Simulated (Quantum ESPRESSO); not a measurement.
# Core-hole calculation of the Cl K edge in ZrCl (P-3m1), part 2 of 4

Aim: the near-edge shape at the Cl K edge of ZrCl (P-3m1), and what the core hole does to it.

Quantum ESPRESSO 7.5; X-ray absorption near-edge structure, plane-wave PAW PBEsol, one-electron final states by a Lanczos continued fraction.

So far. Step 2 (The field without a hole): The mesh shows no gap, so the system is treated as a metal and the core electron is put at the Fermi level (neutral cell). Step 3 (Spectrum without a core hole, Cl atom 3): Main maxima below 24 eV (height): 1.3 eV (0.80), 3.6 eV (1.56), 7.0 eV (1.28), 8.8 eV (1.57), 10.2 eV (1.54), 19.6 eV (1.25) and 21.0 eV (1.23).

## Step 6: The atom with a core hole

Level of this step: all-electron atom with a core hole and its PAW potential, PBEsol, scalar-relativistic (Quantum ESPRESSO).

The frozen core must hold the hole, so the absorber gets a data set of its own.

Input file Cl.pbesol-nl-kjpaw-1sch.ld1.in:

```
&input
   title='Cl', zed=17., rel=1, iswitch=3, dft='PBESOL',
   config='1s1 2s2 2p6 3s2 3p6 3d-1'
/
&inputp
   file_pseudopw='Cl.pbesol-nl-kjpaw-1sch.UPF', author='',
   lpaw=.true.,
   pseudotype=3,
   lloc=2,
   which_augfun='PSQ',
   rmatch_augfun_nc=.true.,
   nlcc=.true.,
   new_core_ps=.true.,
   rcore=1.3,
   tm=.true.,
   zval=8,
   lgipaw_reconstruction=.true., use_paw_as_gipaw=.true.
/
5
3S  1  0  2.00  0.00  1.20  1.30  0.0
3S  1  0  0.00  6.20  1.20  1.30  0.0
3P  2  1  6.00  0.00  1.30  1.60  0.0
3P  2  1  0.00  3.20  1.30  1.60  0.0
3D  3  2  0.00  1.50  1.10  1.10  0.0
```

The run is started by

```
> ld1.x < Cl.pbesol-nl-kjpaw-1sch.ld1.in > Cl.pbesol-nl-kjpaw-1sch.ld1.out
```

What it wrote:

```text
     [... banner and references ...]
PAW data will be used for GIPAW calculation
     --------------------------- All-electron run ----------------------------

     Cl
     scalar relativistic calculation

     atomic number is 17.00
     dft =PBESOL   lsd =0 sic =0 latt =0  beta=0.20 tr2=1.0E-14
     Exchange-correlation= PBESOL
                           (   1   4  10   8   0   0   0)
     mesh =1157 r(mesh) = 101.16842 a.u. xmin = -7.00 dx = 0.01250
     1 Ry =  13.60569312 eV, c = 137.03599908

     n l     nl                  e(Ry)          e(Ha)          e(eV)
     1 0     1S 1( 1.00)      -214.8373      -107.4187     -2923.0108
     2 0     2S 1( 2.00)       -20.9697       -10.4849      -285.3075
     2 1     2P 1( 6.00)       -16.9048        -8.4524      -230.0013
[...]
final scf error:  9.9E-15 reached in  22 iterations

     Etot =    -713.803486 Ry,    -356.901743 Ha,   -9711.791180 eV

     Ekin =     716.045379 Ry,     358.022689 Ha,    9742.293683 eV
     Encl =   -1745.460938 Ry,    -872.730469 Ha,  -23748.205875 eV
     Eh   =     361.818087 Ry,     180.909044 Ha,    4922.785864 eV
     Exc  =     -46.206014 Ry,     -23.103007 Ha,    -628.664852 eV

     normalization and overlap integrals

     s(1S/1S) =  1.000000  <r> =   0.0895  <r2> =    0.0107  r(max) =   0.0588
     s(1S/2S) = -0.001304
     s(1S/3S) = -0.000421
     s(2S/2S) =  1.000000  <r> =   0.4246  <r2> =    0.2139  r(max) =   0.3471
     s(2S/3S) = -0.000230
     s(2P/2P) =  1.000000  <r> =   0.3785  <r2> =    0.1778  r(max) =   0.2842
     s(2P/3P) = -0.000171
     s(3S/3S) =  1.000000  <r> =   1.4369  <r2> =    2.4055  r(max) =   1.1964
     s(3P/3P) =  1.000000  <r> =   1.6603  <r2> =    3.3259  r(max) =   1.2895

[...]
final scf error:  9.9E-15 reached in  22 iterations

     Etot =    -713.803486 Ry,    -356.901743 Ha,   -9711.791180 eV

     Ekin =     716.045379 Ry,     358.022689 Ha,    9742.293683 eV
     Encl =   -1745.460938 Ry,    -872.730469 Ha,  -23748.205875 eV
     Eh   =     361.818087 Ry,     180.909044 Ha,    4922.785864 eV
     Exc  =     -46.206014 Ry,     -23.103007 Ha,    -628.664852 eV

     normalization and overlap integrals

     s(1S/1S) =  1.000000  <r> =   0.0895  <r2> =    0.0107  r(max) =   0.0588
     s(1S/2S) = -0.001304
     s(1S/3S) = -0.000421
     s(2S/2S) =  1.000000  <r> =   0.4246  <r2> =    0.2139  r(max) =   0.3471
     s(2S/3S) = -0.000230
     s(2P/2P) =  1.000000  <r> =   0.3785  <r2> =    0.1778  r(max) =   0.2842
     s(2P/3P) = -0.000171
     s(3S/3S) =  1.000000  <r> =   1.4369  <r2> =    2.4055  r(max) =   1.1964
     s(3P/3P) =  1.000000  <r> =   1.6603  <r2> =    3.3259  r(max) =   1.2895

     ------------------------ End of All-electron run ------------------------

     ---------------------- Testing the pseudopotential ----------------------

     Cl
     scalar relativistic calculation

     atomic number is 17.00   valence charge is  8.00
     dft = SLA  PW   PSX  PSC   lsd =0 sic =0 latt =0  beta=0.20 tr2=1.0E-14
     mesh =1157 r(mesh) = 101.16842 xmin = -7.00 dx = 0.01250

     n l     nl             e AE (Ry)        e PS (Ry)    De AE-PS (Ry)
     1 0     3S   1( 2.00)       -1.69873       -1.69875        0.00002
     2 1     3P   1( 6.00)       -0.76032       -0.76033        0.00001

     eps = 7.9E-15  iter =  6

     Etot =    -713.803486 Ry,    -356.901743 Ha,   -9711.791180 eV
     Etotps =   -79.532717 Ry,     -39.766359 Ha,   -1082.097743 eV

     Ekin =      52.332043 Ry,      26.166022 Ha,     712.013720 eV
     Encl =    -121.946996 Ry,     -60.973498 Ha,   -1659.173402 eV
     Ehrt =      36.288244 Ry,      18.144122 Ha,     493.726706 eV
     Ecxc =     -46.206008 Ry,     -23.103004 Ha,    -628.664767 eV
     (Ecc =      -0.394436 Ry,      -0.197218 Ha,      -5.366578 eV)

     ---------------------- End of pseudopotential test ----------------------
```

It took 1.1 s on 1 MPI rank of AMD EPYC 7571, shared host; peak memory 0.13 GiB.

Removing the core electron and adding it to the valence shell costs the free atom 2825.6 eV.

## Step 7: Supercell with XCH, Cl atom 3

The holes are 5.8 Å apart. The excited electron is kept in the cell, where it fills the lowest empty states and screens the hole.

Input file scf.in:

```
&control
   calculation='scf', prefix='x', pseudo_dir='../pp', outdir='tmp', tprnfor=.true.
/
&system
   ibrav=0, nat=12, ntyp=3, nbnd=71
   ecutwfc=51, ecutrho=300
   occupations='smearing', smearing='mv', degauss=0.015
/
&electrons
   conv_thr=1.2e-07, electron_maxstep=120
   mixing_beta=0.5
/
ATOMIC_SPECIES
Zr 1.0 Zr.pbesol-spn-kjpaw.UPF
Cl0 1.0 Cl.pbesol-nl-kjpaw-1sch.UPF
Cl 1.0 Cl.pbesol-nl-kjpaw.UPF
CELL_PARAMETERS angstrom
  5.02081657 2.89876980 0.00000000
  0.00000000 -5.79753960 0.00000000
  0.00000000 0.00000000 -9.56814730
ATOMIC_POSITIONS crystal
Zr   0.00000000 0.66666667 0.63112519
Zr   0.33333333 0.33333333 0.63112519
Zr   0.66666667 0.00000000 0.63112519
Zr   0.33333333 0.00000000 0.36887481
Zr   0.66666667 0.66666667 0.36887481
Zr   0.00000000 0.33333333 0.36887481
Cl0  0.00000000 0.66666667 0.18094830
Cl   0.33333333 0.33333333 0.18094830
Cl   0.66666667 0.00000000 0.18094830
Cl   0.33333333 0.00000000 0.81905170
Cl   0.66666667 0.66666667 0.81905170
Cl   0.00000000 0.33333333 0.81905170
K_POINTS automatic
5 5 3 0 0 0
```

The run is started by

```
> OMP_NUM_THREADS=1 mpirun --oversubscribe --bind-to none -np 4 pw.x -nk 4 -in scf.in > scf.out
```

What it wrote:

```text
     [... banner and references ...]
[banner, memory and clock lines left out]
using ibrav=0 with symmetry is DISCOURAGED, use correct ibrav instead

     G-vector sticks info

     bravais-lattice index     =            0
     lattice parameter (alat)  =      10.9558  a.u.
     unit-cell volume          =    1879.5009 (a.u.)^3
     number of atoms/cell      =           12
     number of atomic types    =            3
     number of electrons       =       115.00
     number of Kohn-Sham states=           71
     kinetic-energy cutoff     =      51.0000  Ry
     charge density cutoff     =     300.0000  Ry
     scf convergence threshold =      1.2E-07
     mixing beta               =       0.5000
     number of iterations used =            8  plain     mixing
     Exchange-correlation= SLA  PW   PSX  PSC
                           (   1   4  10   8   0   0   0)

     celldm(1)=  10.955762  celldm(2)=   0.000000  celldm(3)=   0.000000
     celldm(4)=   0.000000  celldm(5)=   0.000000  celldm(6)=   0.000000

     crystal axes: (cart. coord. in units of alat)
               a(1) = (   0.866025   0.500000   0.000000 )
               a(2) = (   0.000000  -1.000000   0.000000 )
               a(3) = (   0.000000   0.000000  -1.650381 )

     reciprocal axes: (cart. coord. in units 2 pi/alat)
               b(1) = (  1.154701  0.000000  0.000000 )
               b(2) = (  0.577350 -1.000000  0.000000 )
               b(3) = (  0.000000  0.000000 -0.605921 )

     PseudoPot. #1 for Zr:     Pseudo is Projector augmented-wave + core cor, Zval = 12.0

     PseudoPot. #2 for Cl:     Pseudo is Projector augmented-wave + core cor, Zval =  8.0

[...]
Davidson diagonalization with overlap
     ethr =  2.41E-09,  avg # of iterations =  2.0

     End of self-consistent calculation

          k = 0.0000 0.0000 0.0000 ( 11549 PWs)   bands (ev):

   -39.0950 -39.0160 -39.0049 -39.0049 -38.9765 -38.9594 -17.5323 -17.3768
   -17.3466 -17.3466 -17.3153 -17.2715 -17.2715 -17.1000 -17.1000 -17.0413
   -17.0413 -17.0399 -17.0159 -16.9826 -16.8734 -16.8734 -16.7883 -16.7883
[...]
7.1763   8.3753   8.6270   8.6270   9.1984   9.2378   9.2378   9.2450
    10.4597  10.4633  10.4633  10.7129  10.7129  10.8871  10.8871  10.9462
    10.9462  12.4111  12.5440  12.5440  13.0311  13.0314  13.1593

     [... bands of 11 further k-points ...]

     the Fermi energy is     9.9983 ev

!    total energy              =   -2288.52541920 Ry
     total all-electron energy =    -48483.991415 Ry
     estimated scf accuracy    <       0.00000006 Ry
     smearing contrib. (-TS)   =      -0.00300397 Ry
     internal energy E=F+TS    =   -2288.52241523 Ry

     The total energy is F=E-TS. E is the sum of the following terms:
     one-electron contribution =    -313.69849128 Ry
     hartree contribution      =     207.36593777 Ry
     xc contribution           =    -149.15237671 Ry
     ewald contribution        =    -518.40377493 Ry
     one-center paw contrib.   =   -1514.63371008 Ry

     convergence has been achieved in  11 iterations

     Forces acting on atoms (cartesian axes, Ry/au):

     atom    1 type  1   force =     0.00000000   -0.00000000   -0.00196714
     atom    2 type  1   force =    -0.00000000    0.00000000    0.00014056
     atom    3 type  1   force =     0.00000000    0.00000000    0.00014056
[...]
atom   11 type  3   force =     0.00029915    0.00017271    0.00949465
     atom   12 type  3   force =     0.00000000   -0.00034543    0.00949465

     Total force =     0.101669     Total SCF correction =     0.000498

     XML data file, charge density, pseudopotentials, collected wavefunctions
```

The job ended after 2.9 min (4 MPI ranks; peak memory 0.39 GiB).

Energy with the hole: -659658.309 eV, cores included.

(Continued in part 3 of 4.)

[Banner, clock and machine lines of the logs are left out without a mark of their own.]

[Logs are printed without paths, hosts, clocks, repeated set-up lines and the standing remarks that a program may print on its own settings, such as how far it seeks lower states.]

[Hosts, paths, dates, database ids (printed as entryN), source tags and the programs' standing remarks are cut or masked in the printed files.]

[Lists of maxima count a maximum above −3 eV only where it reaches 4 % of the highest in the window and stands out from its surroundings by 2 % of it (1.5 % where it reaches 55 %); shoulders and weaker maxima are passed over, and of the rest the first, up to two pre-edge ones and the few strongest are named.]
